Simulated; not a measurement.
# Charge state 0 of Al_Th in ThSiO4 (I4_1/amd), part 2 of 2

How does the lattice of ThSiO4 (I4_1/amd) respond to Al_Th at charge 0, and which states lie at the filling edge? The model is a cell of 96 host atoms with 1 Th taken out and 1 Al put in.

Plane-wave PAW DFT, PBEsol; relaxation and single points of a defect supercell.

So far: Set-up; Geometry, PBEsol; Relaxing the atoms.

## (4) Single point

Level of this step: plane-wave PAW DFT, PBEsol; single point of a supercell; PAW set soft_1.

The relaxed structure is kept and the sampling changed to a 2×2×2 shifted mesh. This run also reports how far each state near the gap is spread, and the spin density at the nuclei.

The sampling is now a 2×2×2 shifted mesh.

The input, q0_M1.semi/input.yaml:

```yaml
crystal:
  checkpoint: "../q0_M1.relax_smeared.run"
  host: checkpoint
basis:
  ecutwfc: 420
  xc_grid: 2
hamiltonian:
  xc: pbesol
  pseudopotentials: { kind: paw, paw: { folder: soft_1 }, xc_functional: pbe }
kpoints:
  mp_grid: { grid: [2, 2, 2], shift: [0.5, 0.5, 0.5] }
magnetization:
  spin_polarized: true
  initial_magnetization: 1
  spin_locking: { lock_magnetization: hard }
scf:
  occupations: { method: fermi_dirac, width: 0.01 }
  max_iter: 100
output:
  forces: true
  charged_corrections:
    epsilon: [3.7, 3.7, 3.93]
    static_epsilon: [13.49, 13.49, 12.0]
    defect_position: [0.75, 0.75, 0.5]
  eigenvalues: true
  eigenstates: { localisation: true }
  populations: true
  efg: {}
  write_density: true
  write_potential: true
  volumetric_format: npy
checkpoint:
  read: "../q0_M1.relax_smeared.run"
  write: "../q0_M1.semi.run"
  compress: false
  write_wavefunctions: false
  write_every: 100000
```

Command:

```
dft run input.yaml --threads 8 --pin off --max-ram 17899MiB --backend cpu --events-out ev --progress --plain --runs-dir out
```

Numbers of over 12 decimals in the logs are rounded to 6 here.

The program printed:

```text
[...]
crystal.checkpoint: the structure is that of <dir>, a `relax` run, at its step 11: its result, under pbesol at a charge of 0 e; 96 atoms read, 0 with a starting moment; crystal.structure_sha256 for this input is
Th: projections on atomic orbitals take those of the free atom [Xe 4f14 5d10] 5f0 6s2 6p6 6d2 7s2, of charge +0.00 (hamiltonian.pseudopotentials.projection_atoms); [...]
Th: output.efg is read without spin–orbit coupling, which moves field gradients at and beside such atoms by some per cent and up to a factor of two; PAW files take it under magnetization.noncollinear and magnetization.spin_orbit
[...]
Crystal: 96 atoms, lattice volume = 1281.617 Å³
Basis set: ecut = 420 eV, 25017 PW (Γ), exchange–correlation on 160×160×160 points (8 copies of the dense FFT grid, shifted against one another)
Bands: 412, of which v1, the nominal top of the filled ones, is band 316 counted from 1 (315 counted from 0)
Symmetry: 1 space group operations
[...]
k-points: 4 of 8 (time reversal used)
[...]
Stability of the state it starts from, as read at its close in the collinear treatment: not read negative (Ritz values of 1 − χ₀K, real part plus size of imaginary part, from 1.0 to 1.2, by its mixing steps under no symmetry); [...]
[...]
SCF iter   1: F=—  HF=-242443.242585 eV  |F-HF|=—  |Δ(HF+E_count)|=         —  Δρ=2.48e-3 (↑1.16e-4 ↓2.48e-3)  dr2=1.24e-1  dr2_m=1.80e-2  M=1.000 μB ∫|m|=1.124 μB  β_m=0.30  ethr=2.07e-5  ⟨swp⟩=4.0  Hψ=21545  notcnv=0
[...]
spin=Collinear: Kerker preconditioning applied to the charge; magnetization (m = ρ↑ − ρ↓) channel mixes plain (no charge-response kernel on spin).
SCF iter   2: F=—  HF=-242443.240073 eV  |F-HF|=—  |Δ(HF+E_count)|=   2.51e-3  Δρ=2.01e-3 (↑4.21e-4 ↓2.01e-3)  dr2=8.31e-2  dr2_m=9.45e-3  M=1.000 μB ∫|m|=1.122 μB  β_m=0.24  ethr=1.97e-5  ⟨swp⟩=2.0  Hψ=4817  notcnv=0
[...]
SCF iter  19: F=-242443.236724 eV  HF=-242443.236724 eV  |F-HF|=1.78e-9  |Δ(HF+E_count)|=  4.95e-10  Δρ=2.55e-7 (↑8.26e-8 ↓2.55e-7)  dr2=2.11e-9  dr2_m=1.76e-10  M=1.000 μB ∫|m|=1.114 μB  ethr=2.00e-12  ⟨swp⟩=6.5  Hψ=15087  notcnv=0
SCF 1 converged in 19 iterations: F = -242443.236724 eV  dr2 = 2.11e-9
[...]
SCF converged after 19 iterations
[...]
Magnetization: 1.0000 μB (316.0000 up, 315.0000 down)
Absolute magnetization: 1.1156 μB (∫|ρ↑−ρ↓|, with the PAW one-centre terms)
[...]
Per-site moments (μB) at R_I (Å): [(0.000445156, 0.966683), (0.000345018, 0.967384), (-0.000172079, 0.676763), [... 93 left out ...]
Free energy (F): -242443.236724 eV
[...]
Internal energy: -242443.228201 eV  (E = F + TS)
E sigma→0 (E₀):  -242443.232462 eV
Entropy (-TS):   -0.008523 eV (-0.089 meV/atom)
Fermi energy:    7.284419 (↑ 9.751462, ↓ 7.284419) eV
[...]
--- Forces (eV/Å), atoms counted from 1 ---
  atom   1  Th     0.00010507     0.00982720    -0.00359505
  atom   2  Th     0.00067194    -0.01358349    -0.03176108
  [... 12 atoms left out ...]
  atom  15  Si     0.00108449     0.00801056     0.05545671
  [... 32 atoms left out ...]
  atom  48  O     -0.00019973     0.03990643    -0.01847020
  [... 7 atoms left out ...]
  atom  56  O     -0.00110602     0.01095086    -0.02477234
  [... 22 atoms left out ...]
  atom  79  O     -0.00017795    -0.01164736    -0.00802377
  [... 1 atom left out ...]
  atom  81  O     -0.00077556    -0.02510711    -0.02003841
  atom  82  O      0.00775730    -0.00372642    -0.01371048
  [... 2 atoms left out ...]
  atom  85  Al     0.00066718    -0.00789256     0.00746513
  [... 3 atoms left out ...]
  atom  89  O      0.00216381     0.01096754    -0.02462007
  atom  90  O     -0.00071911    -0.05778364    -0.03404907
  [... 4 atoms left out ...]
  atom  95  O     -0.00684177    -0.00371987    -0.01256129
  [... 1 atom left out ...]
  max |Σ_I F_I| component: 1.09e-5 eV/Å
--- PAW observables at the nuclei: V_zz in 10²¹ V/m², potentials from the cell's mean, atoms counted from 1 ---
  [... 28 lines on atoms farther from the defect left out ...]
  atom  15  Si V_zz =    -2.327893   η = 0.5835   by run symmetry: allowed
            electrostatic potential = -1361.471190 V   contact ρ = 12819.317509 e/Å³   contact ρ_s (e/Å³): all electrons -0.006350, valence -0.006467
  [... 64 lines on atoms farther from the defect left out ...]
  atom  48  O  V_zz =    -5.079959   η = 0.9287   by run symmetry: allowed
[...]
atom  56  O  V_zz =    -5.657466   η = 0.3760   by run symmetry: allowed
[...]
atom  79  O  V_zz =    +8.420144   η = 0.2759   by run symmetry: allowed
[...]
atom  81  O  V_zz =    +5.026375   η = 0.6514   by run symmetry: allowed
[...]
atom  82  O  V_zz =    +7.470452   η = 0.5320   by run symmetry: allowed
[...]
atom  85  Al V_zz =    +1.707086   η = 0.7974   by run symmetry: allowed
[...]
atom  89  O  V_zz =    -5.659751   η = 0.3761   by run symmetry: allowed
[...]
atom  90  O  V_zz =    +3.821249   η = 0.5485   by run symmetry: allowed
[...]
atom  95  O  V_zz =    +7.469970   η = 0.5324   by run symmetry: allowed
[...]
--- Band table (eV; the first three rows and the last of 8) ---
[...]
[... further k-points left out ...]
--- Löwdin populations: 96 sites ---
  site symbol       q [e]    m [muB]
     0     Th     10.8109    -0.0015
     1     Th     10.8072    -0.0007
  [... 12 atoms left out ...]
    14     Si      2.4122    -0.0007
  [... 32 atoms left out ...]
    47      O      6.6874     0.0078
  [... 7 atoms left out ...]
    55      O      6.5728     0.2056
  [... 22 atoms left out ...]
    78      O      6.6977     0.0096
  [... 1 atom left out ...]
    80      O      6.6940     0.0030
    81      O      6.6887     0.0276
  [... 2 atoms left out ...]
    84     Al      1.7158    -0.0039
  [... 3 atoms left out ...]
    88      O      6.5727     0.2058
    89      O      6.6371     0.0540
  [... 4 atoms left out ...]
    94      O      6.6887     0.0276
  [... 1 atom left out ...]
  spilling = 0.007451 (of n_electrons = 631.000000)
```

Elapsed: 5.1 min, on 8 threads of Arm Neoverse V2, shared host; peak memory 14 GiB.

Under PBEsol at a 2×2×2 shifted mesh the largest force component on this structure is 0.11 eV/Å, so it isn't at rest in these settings.

From eigenstates.tsv, first k-point; energies on the run's zero. The participation number counts the atoms that a state is spread over, of 96; bands count from 0.

| spin | band | energy (eV) | occupation | participation | largest share on | share |
| --- | --- | --- | --- | --- | --- | --- |
| down | 310 | 7.069 | 1.00 | 37.4 | O45 | 0.07 |
| down | 311 | 7.085 | 1.00 | 43.5 | O30 | 0.05 |
| down | 312 | 7.133 | 1.00 | 27.2 | O48 | 0.09 |
| down | 313 | 7.161 | 1.00 | 7.8 | O90 | 0.33 |
| down | 314 | 7.211 | 1.00 | 12.9 | O90 | 0.24 |
| down | 315 | 7.284 | 0.51 | 5.7 | O89 | 0.29 |
| down | 316 | 12.370 | 0.00 | 6.6 | Th49 | 0.35 |
| down | 317 | 12.385 | 0.00 | 13.6 | Th25 | 0.15 |
| down | 318 | 12.400 | 0.00 | 21.3 | Al85 | 0.14 |
| down | 319 | 12.428 | 0.00 | 18.4 | Th49 | 0.15 |
| down | 320 | 12.438 | 0.00 | 22.0 | Th2 | 0.08 |
| up | 310 | 6.947 | 1.00 | 20.9 | O56 | 0.13 |
| up | 311 | 7.048 | 1.00 | 46.8 | O90 | 0.06 |
| up | 312 | 7.067 | 1.00 | 39.5 | O90 | 0.06 |
| up | 313 | 7.101 | 1.00 | 32.4 | O90 | 0.09 |
| up | 314 | 7.112 | 1.00 | 9.2 | O90 | 0.30 |
| up | 315 | 7.157 | 1.00 | 21.0 | O90 | 0.15 |
| up | 316 | 12.370 | 0.00 | 6.6 | Th49 | 0.35 |
| up | 317 | 12.384 | 0.00 | 13.8 | Th25 | 0.15 |
| up | 318 | 12.397 | 0.00 | 21.1 | Al85 | 0.14 |
| up | 319 | 12.428 | 0.00 | 18.3 | Th49 | 0.15 |
| up | 320 | 12.438 | 0.00 | 22.0 | Th2 | 0.08 |

Valence electrons by atom (Löwdin), nearest atoms first, with the excess over far atoms of the same element, which can also hold differences between inequivalent host sites (the log counts sites from 0):

| atom | distance from the centre (Å) | electrons | excess |
| --- | --- | --- | --- |
| Al85 | 0.68 | 1.716 | - |
| O82 | 2.09 | 6.689 | 0.070 |
| O95 | 2.10 | 6.689 | 0.070 |
| O79 | 2.10 | 6.698 | 0.079 |
| O48 | 2.21 | 6.687 | 0.069 |
| O90 | 2.43 | 6.637 | 0.019 |
| O56 | 2.51 | 6.573 | -0.046 |
| O89 | 2.52 | 6.573 | -0.046 |

The largest moments in the atoms' spheres: O89 0.15, O56 0.15, O90 0.04, O95 0.02, O82 0.02, O70 0.02 μB.

Contact couplings A = (2/3) μ0 ge μB gN μN ρs / (2S h), for each element's most abundant magnetic isotope:

```csv
atom,isotope,distance from the centre (Å),contact spin density (e/Å³),A (MHz)
Si87,29Si,3.16,-0.130,17.1
O89,17O,2.52,0.0718,-6.4
O56,17O,2.51,0.0717,-6.4
Th86,229Th,3.80,-0.210,-4.5
Th50,229Th,3.79,-0.209,-4.5
Al85,27Al,0.68,-0.0201,-3.5
Si88,29Si,3.94,-0.0247,3.3
Th38,229Th,3.76,-0.126,-2.7
Si64,29Si,3.69,-0.0181,2.4
Si76,29Si,3.68,-0.0180,2.4
```

Spin density in the ac plane at fractional y = 0.750, through the centre, with atoms of Th and O and Al within 0.45 Å of it.

Ten even steps from '0' (-0.11 × 1e-2 e/Å³) to '9' (3.68 × 1e-2 e/Å³), each cell a mean:
```
000000000000000000000000000000000
000000000000000000000000000000000
001000000000000001220000000000000
001000000000000001310000000000000
000000000000000000000000000000000
000000000000000000000000000001100
000000000000110000000000000039610
000000000001320000000000000159300
000000000000000000000010000000000
000000000000000000000220000000000
000000000000000000000100000000000
000000000000000000000000000000000
000000000000000000000000000000000
000000000000000000000000000000000
023000000000000000231000000000000
021000000000000000110000000000000
000000000000000000000000000000000
000000000000000000000000000000000
000000000000000000000000000011100
000000000000000000000000000022100
000000000000000000000000000000000
000000000000000000000000000000000
000000000000000000000000000000000
000000000000000000000000000000000
```
Columns run along a (11.9 Å), rows up along c (11.9 Å). Atoms in or near the plane, at fractional coordinates: Th at (0.25, 0.00), O at (0.38, 0.17), O at (0.04, 0.35), Th at (0.25, 0.50), O at (0.37, 0.66), O at (0.05, 0.84), Th at (0.75, 0.00), O at (0.87, 0.17), O at (0.57, 0.36), Al at (0.77, 0.47), O at (0.87, 0.67), O at (0.55, 0.84).

Valence density in the ac plane at fractional y = 0.750, through the centre, with atoms of Th and O and Al within 0.45 Å of it. It is the smooth field of the valence electrons, not physical close to the nuclei.

Ten steps, logarithmic in the rise over the least value, from '0' (0.0 e/Å³) to '9' (4.9 e/Å³), each cell a mean:
```
001235776764210000122477667532100
135555677643221012455567765322110
468864343323221135787544432222112
579853111112222247997421111121123
466531000001122346764210000012233
344321000001344334443210000124544
444432100024677534444321000357865
455444311136897544555432001479875
344565422246775334456542002467643
234555445555432112345431001233221
012334577775311001222211001111100
001125766675311000011111111111100
012236776764221000123322112322100
245555677643322112466542123443211
589864343222322125799743234443223
799852111112222235898632223333234
566531000001123334565311011122334
344321000001355433333100000134543
344432100014688644443211001468864
444444310125898644444432113689964
334565422235665433456643223577643
124554445554332112356544455544311
012334577775310001233356777642100
001125776676310000012367667742100
```
Columns run along a (11.9 Å), rows up along c (11.9 Å). Atoms in or near the plane, at fractional coordinates: Th at (0.25, 0.00), O at (0.38, 0.17), O at (0.04, 0.35), Th at (0.25, 0.50), O at (0.37, 0.66), O at (0.05, 0.84), Th at (0.75, 0.00), O at (0.87, 0.17), O at (0.57, 0.36), Al at (0.77, 0.47), O at (0.87, 0.67), O at (0.55, 0.84).

Electrostatic potential energy in the ac plane at fractional y = 0.750, through the centre, with atoms of Th and O and Al within 0.45 Å of it. With pseudopotentials it is smooth inside the atoms' cores, unlike the true potential.

Ten even steps from '0' (-57 eV) to '9' (14 eV), each cell a mean:
```
999986100037999999999730001689999
999987533579999999999863246899999
985588888899999999657888889999999
964689999999999997447999999999999
988999999999999998789999999999999
888899999999999999888999999999999
877889999999867988778999999996688
777899999998446887778999999974578
888889999998678988888999999987898
999999887678999999999999999999999
999998621036899999999999988999999
999987200016899999999998767899999
999986100047999999999976776899999
999987433579999999988877777899999
864588888899999999644687789999999
744699999999999898545899999999889
878999999999999889889999999999888
988899999999999999889999999999899
877889999999855888888999999985689
877889999999545888788999999954488
888889999999889988888899999866899
999999887678999999999998767889999
999998631026899999999974101579999
999987200016899999999850000379999
```
Columns run along a (11.9 Å; values clipped at the 3rd and 97th percentile), rows up along c (11.9 Å). Atoms in or near the plane, at fractional coordinates: Th at (0.25, 0.00), O at (0.38, 0.17), O at (0.04, 0.35), Th at (0.25, 0.50), O at (0.37, 0.66), O at (0.05, 0.84), Th at (0.75, 0.00), O at (0.87, 0.17), O at (0.57, 0.36), Al at (0.77, 0.47), O at (0.87, 0.67), O at (0.55, 0.84).

## (5) A twin run

A result that moves with a numerical setting isn't converged in it, so settings are changed against the first run's last step.

The input, q0_M1.relax.try0/input.yaml:

```yaml
crystal:
  lattice:
    - [-7.13032944, 7.13032944, 6.30200756]
    - [7.13032944, -7.13032944, 6.30200756]
    - [7.13032944, 7.13032944, -6.30200756]
  atoms:
    - { symbol: Th, position: [0.249292, 0.248987, -0.00119] }
    - { symbol: Th, position: [0.132001, 0.378549, 0.253883] }
[... 12 atom lines left out ...]
    - { symbol: Si, position: [-0.000817, 0.000268, 0.499342] }
[... 12 atom lines left out ...]
    - { symbol: Si, position: [0.397417, 0.630704, 0.267143] }
[... 19 atom lines left out ...]
    - { symbol: O, position: [-0.021618, 0.902792, 0.576019] }
[... 7 atom lines left out ...]
    - { symbol: O, position: [0.579894, 0.488679, 0.412316] }
[... 22 atom lines left out ...]
    - { symbol: O, position: [0.573378, 0.718157, 0.355653] }
[... 1 atom line left out ...]
    - { symbol: O, position: [0.827527, 0.921156, 0.406823] }
    - { symbol: O, position: [0.78435, 0.65237, 0.349769] }
[... 2 atom lines left out ...]
    - { symbol: Al, position: [0.766828, 0.794297, 0.472965] }
[... 1 atom line left out ...]
    - { symbol: Si, position: [0.502701, 0.499634, 0.503525] }
[... 1 atom line left out ...]
    - { symbol: O, position: [0.579899, 0.668034, 0.591662] }
    - { symbol: O, position: [0.872454, 0.706733, 0.666203] }
[... 4 atom lines left out ...]
    - { symbol: O, position: [0.784338, 0.934992, 0.632406] }
    - { symbol: O, position: [0.503307, 0.9168, 0.587826] }
  host:
    repeats: [2, 2, 2]
    atoms:
      - { symbol: Th, position: [0.5, 0.5, 0.0] }
      - { symbol: Th, position: [0.25, 0.75, 0.5] }
      # ... 10 more atoms of the perfect host
basis:
  ecutwfc: "36.7 Ry"
  xc_grid: 2
hamiltonian:
  xc: pbesol
  pseudopotentials: { kind: paw, paw: { folder: soft_1 }, xc_functional: pbe }
kpoints:
  mp_grid: { grid: [1, 1, 1] }
magnetization:
  spin_polarized: true
  initial_magnetization: 1
  spin_locking: { lock_magnetization: hard }
scf:
  occupations: { method: fermi_dirac, width: 0.01 }
  max_iter: 100
output:
  forces: true
  charged_corrections:
    epsilon: [3.7, 3.7, 3.93]
    static_epsilon: [13.49, 13.49, 12.0]
    defect_position: [0.75, 0.75, 0.5]
  eigenvalues: true
```

The program printed:

```text
[...]
Crystal: 96 atoms, lattice volume = 1281.617 Å³
Basis set: ecut = 499.328938 eV, 32543 PW (Γ), exchange–correlation on 180×180×180 points (8 copies of the dense FFT grid, shifted against one another)
Bands: 412, of which v1, the nominal top of the filled ones, is band 316 counted from 1 (315 counted from 0)
Symmetry: 1 space group operations
[...]
k-points: 1
[...]
Starting moments: Σ|m| = 1 μB on 96 of 96 sites
[...]
SCF iter   1: F=—  HF=-242471.553837 eV  |F-HF|=—  |Δ(HF+E_count)|=         —  Δρ=3.46e-2 (↑3.32e-2 ↓3.46e-2)  dr2=1.06e2  dr2_m=2.42e-1  M=1.000 μB ∫|m|=1.072 μB  β_m=0.30  ethr=3.10e-3  ⟨swp⟩=6.0  Hψ=3290  notcnv=0  defer=20
[...]
SCF iter  19: F=-242443.323321 eV  HF=-242443.323321 eV  |F-HF|=2.91e-10  |Δ(HF+E_count)|=   3.55e-9  Δρ=3.70e-7 (↑2.01e-7 ↓3.70e-7)  dr2=3.41e-9  dr2_m=2.83e-10  M=1.000 μB ∫|m|=1.136 μB  ethr=3.43e-12  ⟨swp⟩=3.0  Hψ=1739  notcnv=0
SCF 1 converged in 19 iterations: F = -242443.323321 eV  dr2 = 3.41e-9
[...]
SCF converged after 19 iterations
[...]
Magnetization: 1.0000 μB (316.0000 up, 315.0000 down)
Absolute magnetization: 1.1377 μB (∫|ρ↑−ρ↓|, with the PAW one-centre terms)
[...]
Per-site moments (μB) at R_I (Å): [(-6.764003484728535e-5, 0.966684), (7.622000807457719e-5, 0.967384), (-0.000173077, 0.676763), [... 93 left out ...]
Free energy (F): -242443.323321 eV
[...]
Internal energy: -242443.315167 eV  (E = F + TS)
E sigma→0 (E₀):  -242443.319244 eV
Entropy (-TS):   -0.008154 eV (-0.085 meV/atom)
Fermi energy:    7.366538 (↑ 9.720986, ↓ 7.366221) eV
[...]
--- Forces (eV/Å), atoms counted from 1 ---
  atom   1  Th    -0.00007984     0.00081196    -0.00099112
  atom   2  Th     0.00080683    -0.00015832     0.00073437
  [... 12 atoms left out ...]
  atom  15  Si     0.00117527     0.00032940     0.00303494
  [... 32 atoms left out ...]
  atom  48  O     -0.00022172    -0.00081611    -0.00226333
  [... 7 atoms left out ...]
  atom  56  O      0.00488089    -0.00084055    -0.00563116
  [... 22 atoms left out ...]
  atom  79  O     -0.00021088    -0.00220418    -0.00105406
  [... 1 atom left out ...]
  atom  81  O     -0.00077784    -0.00116598    -0.00427635
  atom  82  O     -0.00069795     0.00175033    -0.00087521
  [... 2 atoms left out ...]
  atom  85  Al     0.00068404    -0.00614701    -0.00264016
  [... 3 atoms left out ...]
  atom  89  O     -0.00386614    -0.00082683    -0.00554913
  atom  90  O     -0.00073462    -0.00069523    -0.00159660
  [... 4 atoms left out ...]
  atom  95  O      0.00159099     0.00173833     0.00041284
  [... 1 atom left out ...]
  max |Σ_I F_I| component: 1.86e-5 eV/Å
--- Band table (eV) ---
[...]
```

The job ended after 35 s (8 threads; peak memory 3.9 GiB).

The change under test: basis.ecutwfc = "36.7 Ry" (was 420). Keys that steer the run, such as step limits, occupations and the start, can differ too, as the input shows.

The energy moves by -0.220 eV against the sound run on this structure.

From the caveats of place-levels on the PBEsol run of this state at a 2×2×2 shifted mesh, each cut to its opening words:

- charge 0 (1 μB): its displacements don't fall off away from the defect: farther atoms stand 0.03 Å off the host's places

## (6) Results

```json
{"charge": "0", "total moment": "1.00 μB, locked in the input", "energy gained in the first finished relaxation of this state as set up": "3.91 eV, from the randomly displaced start", "largest displacement from the ideal sites": "0.68 Å", "neighbours of Al85": "O 1.86, O 1.93, O 2.01, O 2.03, O 2.03, Si 2.62 Å", "move of Al85 off its site": "0.68 Å", "states at the filling edge": "filled in part", "largest moment in an atom's sphere": "0.15 μB on O89, 2.5 Å from the centre; 1 other comes within a tenth of that"}
```

**Reading.** At charge 0 the cell relaxes by 3.91 eV from its start (a figure that depends in part on that start) in its first finished relaxation; after the last one (PBEsol) atoms stand up to 0.68 Å from the ideal sites. place-levels (PBEsol) holds charge 0 at 1 μB, and puts (0/−1) at 0.13 eV above the valence top, with a gap of 4.99 eV. The energy fell by 3.906 eV from the randomly displaced start; against the sites as typed, Al85 ends farthest off, by 0.68 Å, once the mean shift is taken out. Al85 ends 0.68 Å from where it was put, so the defect's name tells the start alone. Under PBEsol at a 2×2×2 shifted mesh, some levels at the filling edge are filled in part, under a smearing of 0.01 eV. Fixed occupations did not converge here, and a width of 0.01 eV did. Keep in mind: PBEsol makes the gap too small and tends to spread out bound carriers; spin–orbit coupling, which can matter with heavy atoms, is left out; force components of up to 0.11 eV/Å remain in a run at the final settings.

[Logs are printed without paths, hosts, clocks, repeated set-up lines and the standing remarks that a program may print on its own settings, such as how far it seeks lower states.]

[Hosts, paths, dates, database ids (printed as entryN), source tags and the programs' standing remarks are cut or masked in the printed files.]

[A defect's name tells the site on which it was built; relaxed atoms can leave that site.]

[For some hosts the program warned that the k-mesh of the response run may be too coarse for force constants and the static dielectric constant; such warnings are not shown here.]
